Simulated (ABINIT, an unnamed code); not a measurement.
# NaHO (P4/nmm): G0W0 with ABINIT, start to end, part 3 of 3

Wanted: ground state, empty states, screening and self-energy for NaHO (P4/nmm).

ABINIT 10.8.3; LDA and many-body steps on it, plane waves. Known limits of the many-body steps: not at the basis limit; coarse k mesh.

So far. Step 3 (Bands along the symmetry lines): The gap is 3.194 eV, as in the run before at this level. Step 4 (Empty states on the mesh, 2×2×4 mesh, 127 bands): On this mesh the gap is 3.194 eV.

**5. Screening, 2×2×4 mesh, 117 bands, screening to 176.9 eV**

The RPA dielectric matrix is built and inverted for each q.

This step: RPA screening on LDA, plane waves, norm-conserving pseudopotentials.

Input file run.abi:

```
acell 3*1.0 Angstrom
rprim 
  4.410346716200 0.000000000000 0.000000000000
  0.000000000000 4.410346716200 0.000000000000
  0.000000000000 0.000000000000 3.215392708200
ntypat 3
znucl 11 1 8
natom 6
typat 1 1 2 2 3 3
xred 
  0.000000000000 0.000000000000 0.000000000000
  0.500000000000 0.500000000000 0.000000000000
  0.000000000000 0.500000000000 0.535675870000
  0.500000000000 0.000000000000 0.464324130000
  0.000000000000 0.500000000000 0.235235840000
  0.500000000000 0.000000000000 0.764764160000
pp_dirpath "pseudos"
pseudos "Na.upf, H.upf, O.upf"
ecut 38
ngkpt 2 2 4
nshiftk 1
shiftk 0 0 0
kptopt 1
chksymbreak 0
istwfk *1
occopt 1
irdwfk 1
optdriver 3
nband 117
ecuteps 6.5
inclvkb 2
awtr 1
symchi 1
indata_prefix "in"
outdata_prefix "out"
tmpdata_prefix "tmp"
```

The run is started by

```bash
> OMP_NUM_THREADS=1 mpirun -n 4 abinit run.abi > log
```

Numbers of over 12 decimals in the logs are rounded to 6 here.

What it wrote:

```text
.Version 10.8.3 of ABINIT. v10.8.2 released Aug 2026.

 Symmetries : space group P4/n m m (#129); Bravais tP (primitive tetrag.)
[... echo of the input left out ...]
== DATASET  1 ==================================================================
-   mpi_nproc: 4, omp_nthreads: 1 (-1 if OMP is not activated)

--- !DatasetInfo
iteration_state: {dtset: 1, }
dimensions: {natom: 6, nkpt: 9, mband: 117, nsppol: 1, nspinor: 1, nspden: 1, mpw: 4789, }
cutoff_energies: {ecut:  38.0, pawecutdg:  -1.0, }
electrons: {nelect:   3.20000000E+01, charge:   0.00000000E+00, occopt:   1.00000000E+00, tsmear:   1.00000000E-02, }

 SCREENING: Calculation of the susceptibility and dielectric matrices

 Based on a program developped by R.W. Godby, V. Olevano, G. Onida, and L. Reining.
 Incorporated in ABINIT by V. Olevano, G.-M. Rignanese, and M. Torrent.
.Using double precision arithmetic ; gwpc =  8

[... cell and pseudopotentials left out ...]
--------------------------------------------------------------------------------

 ==== K-mesh for the wavefunctions ====
 Number of points in the irreducible wedge :     9
[... list of points left out ...]
 Together with 16 symmetry operations and time-reversal symmetry
 yields    16 points in the full Brillouin Zone.

 ==== Q-mesh for the screening function ====
 Number of points in the irreducible wedge :     9
[... list of points left out ...]
 Together with 16 symmetry operations and time-reversal symmetry
 yields    16 points in the full Brillouin Zone.

 setmesh: FFT mesh size selected  =    36x   36x   24
          total number of points  =        31104

 vcoul_init : cutoff-mode = AUXILIARY_FUNCTION
 q-points for optical limit:   1
     1)      0.000010    0.000020    0.000030

- screening: taking advantage of time-reversal symmetry
- Maximum band index for partially occupied states nbvw = 16
- Remaining bands to be divided among processors   nbcw = 101
- Number of bands treated by each node ~25

 Number of electrons calculated from density =   32.0000; Expected =   32.0000
 average of density, n =  0.075818
 r_s =    1.4657
 omega_plasma =   26.5609 [eV]

 calculating chi0 at frequencies [eV] :
  1    0.000000E+00    0.000000E+00
  2    0.000000E+00    2.656089E+01

--------------------------------------------------------------------------------
  q-point number  1        q = ( 0.000000, 0.000000, 0.000000) [r.l.u.]
--------------------------------------------------------------------------------
[... chi0 elements left out ...]
 For q-point:  0.000010 0.000020 0.000030
  dielectric constant =   2.3484
  dielectric constant without local fields =   2.5916

  Average fulfillment of the sum rule on Im[epsilon] for q-point    1 :     53.58  [%]
[... wings left out ...]
  q-point number  2        q = ( 0.500000, 0.000000, 0.000000) [r.l.u.]
--------------------------------------------------------------------------------
[... chi0 elements left out ...]
  Average fulfillment of the sum rule on Im[epsilon] for q-point    2 :     60.69  [%]

 [... 7 further q-points ...]
```

This step gave:

```yaml
eps_infinity_with_local_fields_on_this_mesh_along_the_program_s_q_direction: 2.348
the_same_without_local_fields: 2.592
plasma_frequency: 26.56 eV
plane_waves_in_the_screening_matrix: 339
```

Local fields lower ε∞ by 9 %. On a Γ-centred mesh this coarse the value itself is usually too large, while a short band sum pulls it down.

**6. Self-energy, 2×2×4 mesh, 117 bands, screening to 176.9 eV**

The self-energy is evaluated for the states that the input lists, and the levels follow from it, in one-shot runs by the linearised quasiparticle equation.

This step: G0W0 on LDA, plane waves, norm-conserving pseudopotentials.

run.abi: that of step 5 with these lines changed.

```diff
@@ -27,8 +27,17 @@
 irdwfk 1
-optdriver 3
+optdriver 4
 nband 117
+gwcalctyp 0
+ecutsigx 38
+symsigma 1
+nkptgw 2
+kptgw 
+  0.5000000000 0.5000000000 0.0000000000
+  0.0000000000 0.0000000000 0.0000000000
+bdgw 
+  15 18
+  15 18
 ecuteps 6.5
-inclvkb 2
-awtr 1
-symchi 1
+irdscr 1
+ppmodel 1
 indata_prefix "in"
```

What it wrote:

```text
.Version 10.8.3 of ABINIT. v10.8.2 released Aug 2026.

 Symmetries : space group P4/n m m (#129); Bravais tP (primitive tetrag.)
[... echo of the input left out ...]
== DATASET  1 ==================================================================
-   mpi_nproc: 4, omp_nthreads: 1 (-1 if OMP is not activated)

--- !DatasetInfo
iteration_state: {dtset: 1, }
dimensions: {natom: 6, nkpt: 9, mband: 117, nsppol: 1, nspinor: 1, nspden: 1, mpw: 4789, }
cutoff_energies: {ecut:  38.0, pawecutdg:  -1.0, }
electrons: {nelect:   3.20000000E+01, charge:   0.00000000E+00, occopt:   1.00000000E+00, tsmear:   1.00000000E-02, }

 SIGMA: Calculation of the GW corrections

 Based on a program developped by R.W. Godby, V. Olevano, G. Onida, and L. Reining.
 Incorporated in ABINIT by V. Olevano, G.-M. Rignanese, and M. Torrent.
.Using double precision arithmetic ; gwpc =  8

[... cell and pseudopotentials left out ...]
--------------------------------------------------------------------------------

 ==== K-mesh for the wavefunctions ====
 Number of points in the irreducible wedge :     9
[... list of points left out ...]
 Together with 16 symmetry operations and time-reversal symmetry
 yields    16 points in the full Brillouin Zone.

 ==== Q-mesh for screening function ====
 Number of points in the irreducible wedge :     9
[... list of points left out ...]
 Together with 16 symmetry operations and time-reversal symmetry
 yields    16 points in the full Brillouin Zone.

 vcoul_init : cutoff-mode = AUXILIARY_FUNCTION
 q-points for optical limit:   1
     1)      0.000010    0.000020    0.000030
 setmesh: FFT mesh size selected  =    48x   48x   36
          total number of points  =        82944

 Number of electrons calculated from density =   32.0000; Expected =   32.0000
 average of density, n =  0.075818
 r_s =    1.4657
 omega_plasma =   26.5609 [eV]

 === KS Band Gaps ===
  >>>> For spin  1
   Minimum direct gap =   3.2410 [eV], located at k-point      :   0.0000  0.0000  0.0000
   Fundamental gap    =   3.1944 [eV], Top of valence bands at :   0.5000  0.5000  0.0000
                                       Bottom of conduction at :   0.0000  0.0000  0.0000
 SIGMA fundamental parameters:
 PLASMON POLE MODEL  1
 number of plane-waves for SigmaX                 4789
 number of plane-waves for SigmaC and W            339
 number of plane-waves for wavefunctions          4789
 number of bands                                   117
 number of independent spin polarizations            1
 number of spinorial components                      1
 number of k-points in IBZ                           9
 number of q-points in IBZ                           9
 number of symmetry operations                      16
 number of k-points in BZ                           16
 number of q-points in BZ                           16
 number of frequencies for dSigma/dE                 9
 frequency step for dSigma/dE [eV]                0.25
 number of omega for Sigma on real axis              0
 max omega for Sigma on real axis  [eV]           0.00
 zcut for avoiding poles [eV]                     0.10

 EPSILON^-1 parameters (SCR file):
 dimension of the eps^-1 matrix on file            339
 dimension of the eps^-1 matrix used               339
 number of plane-waves for wavefunctions          4789
 number of bands                                   117
 number of q-points in IBZ                           9
 number of frequencies                               2
 number of real frequencies                          1
 number of imag frequencies                          1

 matrix elements of self-energy operator (all in [eV])

 Perturbative Calculation

--- !SelfEnergy_ee
iteration_state: {dtset: 1, }
kpoint     : [   0.500,    0.500,    0.000, ]
spin       : 1
KS_gap     :    6.001
QP_gap     :    9.269
Delta_QP_KS:    3.268
data: !SigmaeeData |
     Band     E0 <VxcDFT>   SigX SigC(E0)      Z dSigC/dE  Sig(E)    E-E0       E
       15  -0.607 -18.975 -24.863   4.092   0.794  -0.260 -20.401  -1.426  -2.033
       16  -0.607 -18.975 -24.863   4.092   0.794  -0.260 -20.401  -1.426  -2.033
       17   5.394 -10.520  -5.329  -3.054   0.863  -0.159  -8.677   1.843   7.237
       18   5.394 -10.520  -5.329  -3.054   0.863  -0.159  -8.677   1.843   7.237

--- !SelfEnergy_ee
iteration_state: {dtset: 1, }
kpoint     : [   0.000,    0.000,    0.000, ]
spin       : 1
KS_gap     :    3.241
QP_gap     :    6.303
Delta_QP_KS:    3.062
data: !SigmaeeData |
     Band     E0 <VxcDFT>   SigX SigC(E0)      Z dSigC/dE  Sig(E)    E-E0       E
       15  -0.654 -18.927 -24.845   4.093   0.794  -0.260 -20.375  -1.448  -2.102
       16  -0.654 -18.927 -24.845   4.093   0.794  -0.260 -20.375  -1.448  -2.102
       17   2.587 -10.080  -5.449  -2.774   0.869  -0.151  -8.467   1.614   4.201
       18   6.670 -10.454  -4.999  -3.188   0.861  -0.161  -8.502   1.952   8.622

== END DATASET(S) ==============================================================
================================================================================

 -outvars: echo values of variables after computation  --------
           etotal      0.0000000000E+00
            nband         117
             nkpt           9
          spgroup         129
 [... the other variables as echoed above ...]

 Calculation completed.
```

Numbers from this step:

- G0W0 gap on the points computed: 6.234 eV
- starting gap on the mesh: 3.194 eV
- k of the valence top: 0.5, 0.5, 0
- k of the conduction bottom: 0, 0, 0
- Z at the valence top: 0.794
- Z at the conduction bottom: 0.869
- least direct G0W0 gap on the computed points: 6.303 eV

The gap on the mesh goes from 3.19 eV to 6.23 eV, a correction of +3.04 eV.

Limits: finite bands, cutoff and mesh; coarse k mesh. v1 is the top filled band, c1 the lowest empty one. The levels before and after the correction (eV, zero at the valence-band top of each column):

```csv
,conduction bottom,valence top
Kohn-Sham,3.19,0.00
G0W0,6.23,0.00
```

```csv
,level,energy (eV)
Kohn-Sham,(0.5 0.5 0) v2-v1,0.000
Kohn-Sham,(0.5 0.5 0) c1-c2,6.001
Kohn-Sham,Γ v2-v1,-0.047
Kohn-Sham,Γ c1,3.194
Kohn-Sham,Γ c2,7.277
G0W0,(0.5 0.5 0) v2-v1,0.000
G0W0,(0.5 0.5 0) c1-c2,9.270
G0W0,Γ v2-v1,-0.069
G0W0,Γ c1,6.234
G0W0,Γ c2,10.655
```

**8. Results**

| Quantity | Value |
| --- | --- |
| LDA gap | 3.19 eV, indirect (only 47 meV under the direct gap) |
| G0W0 gap on the mesh | 6.23 eV |
| GW settings | 2×2×4 mesh, 117 bands, screening to 176.9 eV, Godby-Needs plasmon pole |
| known limits | not at the basis limit; coarse k mesh |

**Reading.** G0W0 moves the gap on the mesh from 3.19 eV to 6.23 eV (+3.04 eV), with Z of 0.79 and 0.87 at the edges. Local fields lower the RPA ε∞ on this mesh from 2.59 to 2.35; a Γ-centred mesh this coarse tends to raise both, most where the direct gap is narrow, while a short band sum lowers them. Only 2 of the mesh's irreducible points were corrected, so a valley elsewhere could overtake. Bands and cutoff are finite, so the gap is not at the basis limit. The miss can reach some tenths of an eV and take either sign; the mesh is an error of its own. In the G0W0 run levels were corrected at 2 k points alone, so a gap called «on the mesh» is the least over those, and an edge elsewhere would be missed. The 2×2×4 mesh is coarse for this cell, which bears on the long-range parts of exchange and screening.

[Paths, hosts, dates, memory and timing lines, banners, echoed tables and standing remarks are left out of the program output.]

[Logs are printed without paths, hosts, clocks, repeated set-up lines and the standing remarks that a program may print on its own settings, such as how far it seeks lower states.]

[Runs of the session that timed out or met a known fault of the program may be left out.]

[Hosts, paths, dates, database ids (printed as entryN), source tags and the programs' standing remarks are cut or masked in the printed files.]

[G0W0 gaps are taken among the corrected bands and points alone; a level outside them can change the order at an edge.]

[Where the unnamed code stands beside ABINIT at settings called matched, ABINIT's density can come from a denser mesh and the files from another edition; pairs whose starting gaps differed by over 0.03 eV were left out, so agreement reads better than it is.]
